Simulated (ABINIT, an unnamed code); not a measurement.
# AlAs (F-43m): zone-centre phonons, part 4 of 4

Wanted: the vibrations of AlAs (F-43m) at Γ, by two programs.

ABINIT 10.8.3; DFT PBEsol, scalar-relativistic, plane waves, PseudoDojo norm-conserving pseudopotentials.

So far, highest frequency (cm⁻¹): step 8 (interpolated phonon bands) 388.

### 10. A second program (continued)

Transverse modes. Lines of the infrared spectrum (strongest = 100):

```csv
position (cm⁻¹),label,"IR intensity ((D/Å)²/amu), degenerate modes summed, relative"
354,T2,100
```

The log warns that the force constants on this k mesh are to be taken as unconverged.

### 11. The two compared: ABINIT PseudoDojo and the unnamed code, PseudoDojo

Numbers from this step:

| Item | Value |
| --- | --- |
| root-mean-square difference | 0.01 cm⁻¹ |
| largest difference | 0.01 cm⁻¹ |
| root-mean-square difference on the path | 0.2 cm⁻¹ |
| largest difference on the path | 1.1 cm⁻¹ |

The two runs side by side. Further quantities:

```csv
quantity,ABINIT PseudoDojo,"unnamed code, PseudoDojo"
mean ε∞,10.05,9.477
"largest Born charge in size (e; the first before, the second after the charge sum rule)",2.194,2.127
summed IR intensity ((D/Å)²/amu),16.17,15.78
```

The interpolated bands of the two lie on top of each other.

At the solved wavevectors the largest difference (acoustic modes at Γ apart) is 0.003 % of the highest mode; ε∞ differs by 6.0 %.

### 12. Summary of results

```
space group after relaxation                                                            : F-43m
volume per atom                                                                         : 22.8 Å³
highest optical zone-centre mode (no LO-TO term)                                        : 353.9 cm⁻¹
highest mode moved by the LO-TO term (probably not converged in the k mesh)             : 387.7 cm⁻¹
mean high-frequency dielectric constant (probably not converged in the k mesh)          : 10.0
largest Born charge in size (third of the trace) (probably not converged in the k mesh) : 2.19 e
mean static dielectric constant (probably not converged in the k mesh)                  : 12.1
q mesh                                                                                  : 2×2×2
lowest mode on the q mesh (acoustic ones at the zone centre apart)                      : 69.7 cm⁻¹
zero-point energy per atom                                                              : 43.5 meV
heat capacity at 300 K                                                                  : 22.0 J/(mol atoms K)
vibrational entropy at 300 K                                                            : 28.3 J/(mol atoms K)
imaginary modes on the q mesh                                                           : none
largest difference from the unnamed code, PseudoDojo                                              : 0.01 cm⁻¹
```

At the PBEsol level the optical modes of AlAs (F-43m) at the zone centre (no LO-TO term) lie at 354 cm⁻¹. The base run prints -0.82 GPa, mostly the error of a finite basis; the relaxation, with a smoothed cutoff, had brought the cell to rest. Along the directions run, the highest mode that the macroscopic field moves lies at 388 cm⁻¹. Lattice motion raises the mean dielectric constant from 10.05 to 12.06. The Born charges miss their sum rule by 0.083 e, a sign that the k mesh or the cutoff is short for the field response. ε∞, the Born charges and what follows from them are probably not converged in the k mesh. The Lyddane-Sachs-Teller relation holds: (ωLO/ωTO)² is 1.20 and ε₀/ε∞ is 1.20. ABINIT PseudoDojo and the unnamed code, PseudoDojo agree to 0.01 cm⁻¹ (0.003 % of the highest mode compared) on all solved modes but the acoustic ones at Γ, without the LO-TO term. The highest LO mode, which hangs on the field response, is 388 against 389 cm⁻¹. The mean ε∞ is 10.05 against 9.477: the first is summed on the ground state's k mesh, while the unnamed code refines the mesh of its field response. These are harmonic frequencies at zero temperature: anharmonic shifts and linewidths and thermal expansion are left out. The unnamed code warns that the cutoff lies 10 % under the one recommended for these files; agreement at one cutoff is not convergence. The unnamed code's log warns that force constants on this k mesh are to be taken as unconverged, an error that the frequencies of both programs share. The q mesh stands for a supercell only 8.0 Å across, so branches between the solved wavevectors are rough.

The run (unnamed code, DFPT phonons, PBEsol, AlAs, 2 atoms, k-mesh 8×8×8, cutoff 1034 eV, q-mesh 2×2×2) took 35 s on 8 threads of Arm Neoverse V2, shared host.

[Host names and launcher messages were left out of these logs when they were recorded.]

[Logs are printed without paths, hosts, clocks, repeated set-up lines and the standing remarks that a program may print on its own settings, such as how far it seeks lower states.]

[Hosts, paths, dates, database ids (printed as entryN), source tags and the programs' standing remarks are cut or masked in the printed files.]
